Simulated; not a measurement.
**SrO (Fm-3m):P_Sr, thermodynamic levels from a 54-atom cell**

Charge states of P_Sr in SrO (Fm-3m), set against the band edges. Model: a cell of 54 host atoms with 1 Sr taken out and 1 P put in.

Main program and level: unnamed code; place-levels on r2SCAN runs: charge-transition levels and formation energies with image-charge correction and potential alignment at the atomic sites; PAW set soft_1.

## (1) Starting point

The cell holds 54 atoms: 26 Sr, 27 O and 1 P. Its edges and angles: a = 10.947 Å, b = 10.947 Å, c = 10.947 Å, α = 60.0°, β = 60.0°, γ = 60.0°. It derives from SrO (space group Fm-3m). Nearest the centre at fractional (0.500, 0.500, 0.500): P27 at 0.00 Å, O30 at 2.58 Å, O36 at 2.58 Å, O52 at 2.58 Å, O48 at 2.58 Å, O46 at 2.58 Å, O34 at 2.58 Å, Sr11 at 3.65 Å.

Coordinates:

```xyz
54
Lattice="0.0000 7.7404 7.7404 7.7404 0.0000 7.7404 7.7404 7.7404 0.0000" Properties=species:S:1:pos:R:3 pbc="T T T"
Sr    2.5801    2.5801    2.5801
O     0.0000    0.0000    0.0000
Sr    5.1603    5.1603    2.5801
O     2.5801    2.5801    0.0000
Sr    7.7404    7.7404    2.5801
O     5.1603    5.1603    0.0000
Sr    5.1603    2.5801    5.1603
O     2.5801    0.0000    2.5801
Sr    7.7404    5.1603    5.1603
O     5.1603    2.5801    2.5801
Sr   10.3205    7.7404    5.1603
O     7.7404    5.1603    2.5801
Sr    7.7404    2.5801    7.7404
O     5.1603    0.0000    5.1603
Sr   10.3205    5.1603    7.7404
O     7.7404    2.5801    5.1603
Sr   12.9007    7.7404    7.7404
O    10.3205    5.1603    5.1603
Sr    2.5801    5.1603    5.1603
O     0.0000    2.5801    2.5801
Sr    5.1603    7.7404    5.1603
O     2.5801    5.1603    2.5801
Sr    7.7404   10.3205    5.1603
O     5.1603    7.7404    2.5801
Sr    5.1603    5.1603    7.7404
O     2.5801    2.5801    5.1603
P     7.7404    7.7404    7.7404
O     5.1603    5.1603    5.1603
Sr   10.3205   10.3205    7.7404
O     7.7404    7.7404    5.1603
Sr    7.7404    5.1603   10.3205
O     5.1603    2.5801    7.7404
Sr   10.3205    7.7404   10.3205
O     7.7404    5.1603    7.7404
Sr   12.9007   10.3205   10.3205
O    10.3205    7.7404    7.7404
Sr    2.5801    7.7404    7.7404
O     0.0000    5.1603    5.1603
Sr    5.1603   10.3205    7.7404
O     2.5801    7.7404    5.1603
Sr    7.7404   12.9007    7.7404
O     5.1603   10.3205    5.1603
Sr    5.1603    7.7404   10.3205
O     2.5801    5.1603    7.7404
Sr    7.7404   10.3205   10.3205
O     5.1603    7.7404    7.7404
Sr   10.3205   12.9007   10.3205
O     7.7404   10.3205    7.7404
Sr    7.7404    7.7404   12.9007
O     5.1603    5.1603   10.3205
Sr   10.3205   10.3205   12.9007
O     7.7404    7.7404   10.3205
Sr   12.9007   12.9007   12.9007
O    10.3205   10.3205   10.3205
```

Known beforehand: the electronic dielectric constant, 3.86, and the static one, 21.43, computed on the host (DFPT, PBEsol, on the r2SCAN cell), and a cell off the functional's own equilibrium shifts the ionic part.

The cell's shortest repeat is 10.9 Å.

## (2) The runs of each charge state

Levels follow from differences of total energies between charge states, each relaxed by itself.

Random displacements of about 0.05 Å break the site symmetry at the start, so that the relaxation can reach a distorted minimum if there is one. Forces are taken at one point at (¼, ¼, ¼). The cell holds 1 electron more than the neutral one, with a uniform background that keeps it neutral on the whole.

The sampling was tested on the host first: at the k-points planned (1x1x1 shifted 0.25 0.25 0.25) its energy lies 0.003 eV an atom from the dense-mesh value, under the bound of 0.02 eV set for this test; that bounds the host's error, not the defect's.

One state's input; the others differ in charge, spin, start and seed, and in occupations where the table says so.

qm1.relax_smeared/input.yaml

```yaml
crystal:
  lattice:
    - [0.0, 2.58013597, 2.58013597]
    - [2.58013597, 0.0, 2.58013597]
    - [2.58013597, 2.58013597, 0.0]
  atoms:
    - { symbol: Sr, position: [0.5, 0.5, 0.5] }
    - { symbol: O, position: [0.0, 0.0, 0.0] }
  supercell: [3, 3, 3]
  defects: [{ substitution: { at: 26, symbol: P } }]
total_charge: -1
basis:
  ecutwfc: 500
  xc_grid: 2
hamiltonian:
  xc: r2scan
  pseudopotentials: { kind: paw, paw: { folder: soft_1 } }
kpoints:
  mp_grid: { grid: [1, 1, 1], shift: [0.25, 0.25, 0.25] }
scf:
  occupations: { method: fermi_dirac, width: 0.01 }
  max_iter: 80
output:
  forces: true
  charged_corrections: { epsilon: 3.86, static_epsilon: 21.43 }
relax:
  f_tol: 0.02
  max_steps: 80
  random_displacement: { amplitude: 0.05, seed: 1218 }
checkpoint:
  write: "../qm1.relax_smeared.run"
  compress: false
  write_wavefunctions: true
  write_every: 100000
```

Started as:

```
$ dft run input.yaml --threads 4 --pin off --max-ram 15073MiB --backend cpu --events-out ev --progress --plain --runs-dir out
```

The relaxed structure is kept and the sampling changed to a 2×2×2 shifted mesh.

The run of this state that the levels use, under r2SCAN:

qm1.point/input.yaml

```yaml
crystal:
  checkpoint: "../qm1.relax_smeared.run"
  host: checkpoint
total_charge: -1
basis:
  ecutwfc: 500
  xc_grid: 2
hamiltonian:
  xc: r2scan
  pseudopotentials: { kind: paw, paw: { folder: soft_1 } }
kpoints:
  mp_grid: { grid: [2, 2, 2], shift: [0.5, 0.5, 0.5] }
scf:
  occupations: { method: fermi_dirac, width: 0.01 }
  max_iter: 80
output:
  forces: true
  eigenvalues: true
  charged_corrections:
    epsilon: 3.86
    static_epsilon: 21.43
    defect_position: [0.5, 0.5, 0.5]
  eigenstates: { localisation: true }
  populations: true
  band_densities: [{ bands: [v1, v1] }, { bands: [c1, c1] }]
  write_density: true
  write_potential: true
  volumetric_format: npy
checkpoint:
  read: "../qm1.relax_smeared.run"
  write: "../qm1.point.run"
  compress: false
  write_wavefunctions: false
  write_every: 100000
```

Relaxations under r2SCAN at one point at (¼, ¼, ¼); times on 4 threads of Arm Neoverse V1, shared host:

| charge | moment (μB) | occupations | outcome | steps | largest displacement against the far atoms (Å) | time |
| --- | --- | --- | --- | --- | --- | --- |
| −1 | 0 | fixed | not converged | - | - | 99 s |
| −1 | 0 | fermi-dirac | converged | 14 | 1.05 | 5.5 min |
| 0 | 1 | fixed | converged | 13 | 0.76 | 11 min |
| +1 | 0 | fixed | converged | 11 | 0.63 | 3.8 min |
| +2 | 1 | fixed | converged | 11 | 0.68 | 9.5 min |
| −1 | 2 | fixed | converged | 12 | 1.00 | 9.4 min |

Single points under r2SCAN at a 2×2×2 shifted mesh; times on 4 threads of Arm Neoverse V1, shared host:

| charge | moment (μB) | occupations | outcome | time |
| --- | --- | --- | --- | --- |
| −1 | 0 | fermi-dirac | converged | 2.2 min |
| 0 | 1 | fermi-dirac | converged | 4.8 min |
| +1 | 0 | fermi-dirac | converged | 2.3 min |
| +2 | 1 | fermi-dirac | converged | 5.9 min |
| −1 | 2 | fermi-dirac | converged | 4.7 min |

Distances (Å) from P27 to the nearest atoms after relaxation with r2SCAN:

| charge | moment (μB) | 1. | 2. | 3. | 4. | 5. | 6. |
| --- | --- | --- | --- | --- | --- | --- | --- |
| −1 | 0 | O 1.79 | O 1.79 | Sr 2.99 | Sr 3.17 | Sr 3.17 | Sr 3.17 |
| −1 | 2 | O 1.66 | O 3.02 | O 3.02 | O 3.03 | O 3.03 | Sr 3.11 |
| 0 | 1 | O 1.68 | O 1.68 | O 3.03 | O 3.03 | Sr 3.17 | Sr 3.35 |
| +1 | 0 | O 1.67 | O 1.67 | O 1.67 | O 3.27 | O 3.27 | O 3.27 |
| +2 | 1 | O 1.58 | O 1.58 | O 1.58 | O 3.22 | O 3.22 | O 3.22 |

## (3) place-levels, r2SCAN

A charged cell interacts with its images and the background, and its potential has another zero than the host's. place-levels removes the first by a point-charge model, screened by the static dielectric constant since the ions have relaxed around the charge, and the second by comparing potentials at atoms far from the defect.

The host is a run of the defect-free crystal in the same cutoffs, grids and k-points, so that basis and sampling errors cancel in part in the differences. Its band edges come from a run of the primitive cell that searches the zone for them. Chemical potentials are energies per atom of Sr (fcc) and P (black phosphorus), run with the same functional and cutoff.

levels.point.yaml

```yaml
host:
  run: host.point.run
  levels_from: { run: edges.point.run }
states: [qm1.point.run, q0_M1.point.run, qp1.point.run, qp2_M1.point.run, qm1_M2.point.run]
geometry_from:
  qm1.point.run: qm1.relax_smeared.run
  q0_M1.point.run: q0_M1.relax.run
  qp1.point.run: qp1.relax.run
  qp2_M1.point.run: qp2_M1.relax.run
  qm1_M2.point.run: qm1_M2.relax.run
chemical_potentials:
  Sr:
    energy: -3555.131429
    dataset: "<sha256 of the dataset>"
  P:
    energy: -759.166194
    dataset: "<sha256 of the dataset>"
epsilon: 3.86
static_epsilon: 21.43
vertical:
  - { from: qm1.point.run, to: qm1.point_neutral.run }
  - { from: qp1.point.run, to: qp1.point_neutral.run }
  - { from: qp2_M1.point.run, to: qp2_M1.point_neutral.run }
  - { from: qm1_M2.point.run, to: qm1_M2.point_neutral.run }
```

Started as:

```
$ dft place-levels levels.point.yaml -- --threads 4 --pin off --max-ram 15073MiB
```

Numbers of over 12 decimals in the logs are rounded to 6 here.

The log of the run:

```text
[... repeated set-up lines and file paths are left out, and long positions are rounded to six places ...]
(+2/+1) 1.118 eV above the valence edge, 2.680 eV under the conduction edge
(+1/0) 3.571 eV above the valence edge, 0.227 eV under the conduction edge; not on the lower envelope
(0/-1) 3.115 eV above the valence edge, 0.684 eV under the conduction edge; not on the lower envelope
(+1/-1) 3.343 eV above the valence edge, 0.456 eV under the conduction edge: charges between them are lowest nowhere
formation energy of charge +2: +0.640 eV with the Fermi level at the valence edge
formation energy of charge +1: +1.758 eV with the Fermi level at the valence edge
formation energy of charge 0: +5.330 eV with the Fermi level at the valence edge
formation energy of charge -1: +8.445 eV with the Fermi level at the valence edge
vertical -1 to 0: no energy, since no alignment is typed
  the change from vertical[0].from (qm1.point.run) to vertical[0].to (qm1.point_neutral.run): by its potential at epsilon 3.86 it stands at 0.500 0.628 0.372, with an rms radius of about 1.7 Å (1.1 0.9 0.9 Å across the planes of the cell's vectors); [...]
vertical +1 to 0: no energy, since no alignment is typed
  the change from vertical[1].from (qp1.point.run) to vertical[1].to (qp1.point_neutral.run): by its potential at epsilon 3.86 it stands at 0.951 0.952 0.952, with an rms radius of about 5.5 Å (3.1 3.1 3.1 Å across the planes of the cell's vectors); [...]
vertical +2 to 0: no energy, since no alignment is typed
  the change from vertical[2].from (qp2_M1.point.run) to vertical[2].to (qp2_M1.point_neutral.run): by its potential at epsilon 3.86 it stands at 0.478 0.559 0.480, with an rms radius of about 3.6 Å (2.0 2.1 2.0 Å across the planes of the cell's vectors); [...]
vertical -1 to 0: no energy, since no alignment is typed
  the change from vertical[3].from (qm1_M2.point.run) to vertical[3].to (qm1_M2.point_neutral.run): by its spins about the atoms it stands at 0.414 0.586 0.413, with an rms radius of about 2.1 Å (1.2 1.2 1.2 Å across the planes of the cell's vectors); [...]
  edges by r2scan of host.levels_from (edges.point.run), its mesh sampled to repeats of 32.84 Å (the valence edge +0.086 eV and the conduction edge -0.223 eV from those of the host's own run), gap 3.799 eV; the host is sampled to repeats of 21.89 Å
  the defect's cells are sampled to repeats of 21.89 Å, like sampling
  charge +2: -108649.3737 eV with its correction of +0.139 eV, at epsilon 21.43, aligned at sites: -0.1297 eV, mean over 21 atomic sites at or beyond 5.47 Å from the defect at [0.5000, 0.5000, 0.5000], with +0.000000 for the charge's moments and without [...]
  charge +1: -108640.7395 eV with its correction of -0.059 eV, at epsilon 21.43, aligned at sites: -0.1585 eV, mean over 21 atomic sites at or beyond 5.47 Å from the defect at [0.5000, 0.5000, 0.5000], with +0.000000 for the charge's moments and without [...]
  charge 0: +0.000 eV for its dipole among its images, +0.000 omitted
  charge -1: -108619.0212 eV with its correction of +0.284 eV, at epsilon 21.43, aligned at sites: -0.1849 eV, mean over 21 atomic sites at or beyond 5.47 Å from the defect at [0.5000, 0.5000, 0.5000], with -0.000000 for the charge's moments and without [...]
  charge -1: states[4] (qm1_M2.point.run) stands 0.058 eV higher, with a moment of 2.00 μB against 0.00
  of states[3] (qp2_M1.point.run): it parts from the run at its places by a charge that spreads by about 2.1 Å along one vector (1.5 Å or more is wide), by its potential at epsilon 3.86, taken for that of held ions (one typed too small widens it), where the [...]
  of states[2] (qp1.point.run): it parts from the run at its places by a charge that spreads by about 3.1 Å along one vector (1.5 Å or more is wide), by its potential at epsilon 3.86, taken for that of held ions (one typed too small widens it), where the cell [...]
  of states[1] (q0_M1.point.run): its alignment with the host at atomic sites is doubtful: the cell is too small to show whether the defect's potential has decayed: take a larger one; stability_check_not_made
  of states[0] (qm1.point.run): its alignment with the host at atomic sites is doubtful: the cell is too small to show whether the defect's potential has decayed: take a larger one
  of states[4] (qm1_M2.point.run): its alignment with the host at atomic sites is doubtful: the cell is too small to show whether the defect's potential has decayed: take a larger one; [...]
  of vertical[0].to (qm1.point_neutral.run): stability_check_not_made
  of vertical[1].from (qp1.point.run): it parts from the run at its places by a charge that spreads by about 3.1 Å along one vector (1.5 Å or more is wide), by its potential at epsilon 3.86, taken for that of held ions (one typed too small widens it), where [...]
  vertical[1].to (qp1.point_neutral.run): levels filled in part (TS 0.004 eV): its energy is of no whole electron's
  of vertical[1].to (qp1.point_neutral.run): its moments are held at its close (magnetization.spin_locking), by a field of 0.077 eV a Bohr magneton, and its energy and levels are of the state that this holds: a run that lets them go can end lower; [...]
  of vertical[2].from (qp2_M1.point.run): stability_check_not_made; [...]
  vertical[2].to (qp2_M1.point_neutral.run): levels filled in part (TS 0.003 eV): its energy is of no whole electron's
  of vertical[2].to (qp2_M1.point_neutral.run): its moments are held at its close (magnetization.spin_locking), by a field of 0.079 eV a Bohr magneton, and its energy and levels are of the state that this holds: a run that lets them go can end lower; [...]
  of vertical[3].from (qm1_M2.point.run): stability_check_not_made
  of vertical[3].to (qm1_M2.point_neutral.run): it set out from the moments of a save, which an earlier run chose (saved_moments_taken); stability_check_not_made
```

Wall time 0.68 s (4 threads of Arm Neoverse V1, shared host).

Levels between the charges placed, in eV above the valence top:

|  | gap (eV) | (+2/+1) | (+1/0) | (0/−1) |
| --- | --- | --- | --- | --- |
| r2SCAN | 3.80 | 1.12 | 3.57 | 3.12 |

Corrections by state:

| charge | moment (μB) | image terms and alignment (eV) | band filling (eV) | ε used | over the lowest of its charge, as the program ranks them, band filling apart (eV) |
| --- | --- | --- | --- | --- | --- |
| +2 | 1.0 | 0.139 | - | 21.43 | 0.000 |
| +1 | 0.0 | -0.059 | - | 21.43 | 0.000 |
| 0 | 1.0 | 0.000 | - | - | 0.000 |
| −1 | 0.0 | 0.284 | - | 21.43 | 0.000 |
| −1 | 2.0 | 0.279 | - | 21.43 | 0.058 |

The charged structures listed were also run neutral, and place-levels reads from each pair, by the potential or the spins, how wide the charge is by which they differ; that can be the carrier of either run.

| charge | rms radius (Å) | spread where it is widest against the cell (Å) | wide from (Å) | reading |
| --- | --- | --- | --- | --- |
| +2 | 3.6 | 2.07 | 1.55 | wide |
| +1 | 5.5 | 3.15 | 1.55 | wide |
| −1 | 1.7 | 1.12 | 1.55 | narrow |

The neutral runs of these pairs need not share the spin of the lowest neutral state, and very wide values only mean spread over the cell.

From the program's caveats on the states, each cut to its opening words:

- charge +2 (1 μB): it parts from the run at its places by a charge that spreads by about 2.1 Å along one vector (1.5 Å or more is wide), by its potential at epsilon 3.86, taken [...]
- charge +2 (1 μB), +1, 0 (1 μB), −1, −1 (2 μB): its alignment with the host at atomic sites is doubtful: the cell is too small to show whether the defect's potential has decayed: take a larger one
- charge +2 (1 μB), 0 (1 μB), −1 (2 μB): flagged: stability check not made
- charge +1: it parts from the run at its places by a charge that spreads by about 3.1 Å along one vector (1.5 Å or more is wide), by its potential at epsilon 3.86, taken [...]
- charge −1 (2 μB): the far atoms show a dipole or second moment of the defect's charge, for which the correction takes or leaves out 0.083 eV: further moments aren't read, and [...]

The host's formation energy from the elements is -2.976 eV per atom; it sets how far the chemical potentials can move.

Limit set by the element alone; other compounds of these elements are not counted. Chemical potentials from the elements' reference states: O 0.00 eV, Sr -5.95 eV, P 0.00 eV. Formation energy by charge state (O-rich; gap 3.80 eV):

| charge | at valence top (eV) | at conduction bottom (eV) | correction included (eV) |
| --- | --- | --- | --- |
| +2 | -5.31 | 2.29 | 0.14 |
| +1 | -4.19 | -0.39 | -0.06 |
| 0 | -0.62 | -0.62 | 0.00 |
| −1 | 2.49 | -1.31 | 0.28 |

```
Fermi level (eV)  lowest formation energy (eV)
            0.00                         -5.31
            0.35                         -4.62
            0.69                         -3.93
            1.04                         -3.24
            1.38                         -2.81
            1.73                         -2.47
            2.07                         -2.12
            2.42                         -1.77
            2.76                         -1.43
            3.11                         -1.08
            3.45                         -0.96
            3.80                         -1.31
```

Limit set by the element alone; other compounds of these elements are not counted. Chemical potentials from the elements' reference states: Sr 0.00 eV, O -5.95 eV, P 0.00 eV. Formation energies (Sr-rich), with the Fermi level at the valence top and at the conduction bottom (gap 3.80 eV):

| charge | at valence top (eV) | at conduction bottom (eV) | correction included (eV) |
| --- | --- | --- | --- |
| +2 | 0.64 | 8.24 | 0.14 |
| +1 | 1.76 | 5.56 | -0.06 |
| 0 | 5.33 | 5.33 | 0.00 |
| −1 | 8.44 | 4.65 | 0.28 |

```csv
Fermi level (eV),lowest formation energy (eV)
0.00,0.64
0.35,1.33
0.69,2.02
1.04,2.71
1.38,3.14
1.73,3.48
2.07,3.83
2.42,4.18
2.76,4.52
3.11,4.87
3.45,4.99
3.80,4.65
```

## (4) Outcome

```json
{
  "gap of the host": "3.80 eV (r2SCAN)",
  "level (plus 2/plus 1)": "1.12 eV above the valence top",
  "level (plus 1/0)": "3.57 eV above the valence top, not a change between lowest states",
  "level (0/minus 1)": "3.12 eV above the valence top, not a change between lowest states",
  "level (plus 1/minus 1)": "3.34 eV above the valence top",
  "lowest of the charges placed, just above the valence top (0.02 eV)": "+2",
  "lowest of the charges placed, just below the conduction bottom (0.02 eV)": "−1",
  "lowest formation energy at mid-gap of the charges run, O-rich": "-2.29 eV",
  "lowest formation energy at mid-gap of the charges run, Sr-rich": "3.66 eV"
}
```

**Reading.** Of the charges placed (−1, 0, +1 and +2), the lowest changes at 1.12 eV (+2/+1) and 3.34 eV (+1/−1) above the valence top, in a gap of 3.80 eV. (+1/−1) passes over charge 0, which lies 0.23 eV above the two there; a lower structure or spin state of it, if missed, would change that. Charges above +2 and below −1 were not placed, so these runs say nothing of levels that involve them. States placed: +2 at 1 μB; +1 at 0 μB; 0 at 1 μB; −1 at 0 μB and 2 μB. Other spin states or structures, where not listed, weren't placed. At charge −1 the atom put in ends up to 1.0 Å from its starting place, so the name tells the start alone and the levels can join different sites. P is taken at its element; compounds, which aren't counted here, bound the chemical potentials and would shift these formation energies. The lowest formation energy (O-rich) is negative across the gap, so the defect would form by itself: these chemical potentials lie beyond what competing compounds allow, or the host is unstable against it. The program doubts the alignment of potentials for at least one state, a sign that the cell is small. Keep in mind: r2SCAN makes the gap too small and tends to spread out bound carriers; where a gas molecule sets a chemical potential or the host's formation energy, its binding is uncorrected.

[Logs are printed without paths, hosts, clocks, repeated set-up lines and the standing remarks that a program may print on its own settings, such as how far it seeks lower states.]

[Hosts, paths, dates, database ids (printed as entryN), source tags and the programs' standing remarks are cut or masked in the printed files.]

[Where a table of states has a column of steps, it counts the stored structures, which are thinned; the runs took as many ionic steps or more.]

[A defect's name tells the site on which it was built; relaxed atoms can leave that site.]

[For some hosts the program warned that the k-mesh of the response run may be too coarse for force constants and the static dielectric constant; such warnings are not shown here.]
